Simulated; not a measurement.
```xyz
2
Lattice="0.000 3.191 3.191 3.191 0.000 3.191 3.191 3.191 0.000" Properties=species:S:1:pos:R:3 pbc="T T T" subject="Lattice dynamics of KCl (Sylvite, Fm-3m)" method="DFT PBE, scalar-relativistic, plane waves, PAW" program="unnamed code" settings_of_one_run="cutoff 420 eV, 8×8×8 k-mesh, 4×4×4 q-mesh, fixed occupations" cost="5 runs, 1.8 min in all on 4 threads of Arm Neoverse V1, shared host (the runs of this entry)" notes="With the macroscopic field of the longitudinal modes the top of the zone-centre spectrum lies at 196 cm⁻¹, against 125 cm⁻¹ without it. These are harmonic frequencies at zero temperature: anharmonic shifts, linewidths and thermal expansion are left out." space_group_after_relaxation_within_0p01_a="Fm-3m" volume_per_atom="32.5 Å³" gap_on_the_k_mesh="5.05 eV" highest_optical_mode_at_the_zone_centre_no_lo_to_term="125 cm⁻¹" top_of_the_zone_centre_spectrum_with_the_field="196 cm⁻¹" lowest_optical_zone_centre_mode="125 cm⁻¹" mean_high_frequency_dielectric_constant="2.28" mean_static_dielectric_constant="5.59" largest_born_charge_third_of_the_trace="1.13 e" lowest_mode_on_the_q_mesh_acoustic_modes_at_gamma_apart="43.0 cm⁻¹" highest_frequency_on_the_path_or_at_a_solved_wavevector="196 cm⁻¹" zero_point_energy_per_atom="19.9 meV" heat_capacity_at_300_k="24.4 J/(mol atoms K)" vibrational_entropy_at_300_k="43.2 J/(mol atoms K)" debye_temperature_second_moment="207 K" imaginary_modes_on_the_4x4x4_q_mesh="none"
K     0.000    0.000    0.000
Cl    3.191    3.191    3.191
```

[Logs are printed without paths, hosts, clocks, repeated set-up lines and the standing remarks that a program may print on its own settings, such as how far it seeks lower states.]

[Hosts, paths, dates, database ids (printed as entryN), source tags and the programs' standing remarks are cut or masked in the printed files.]
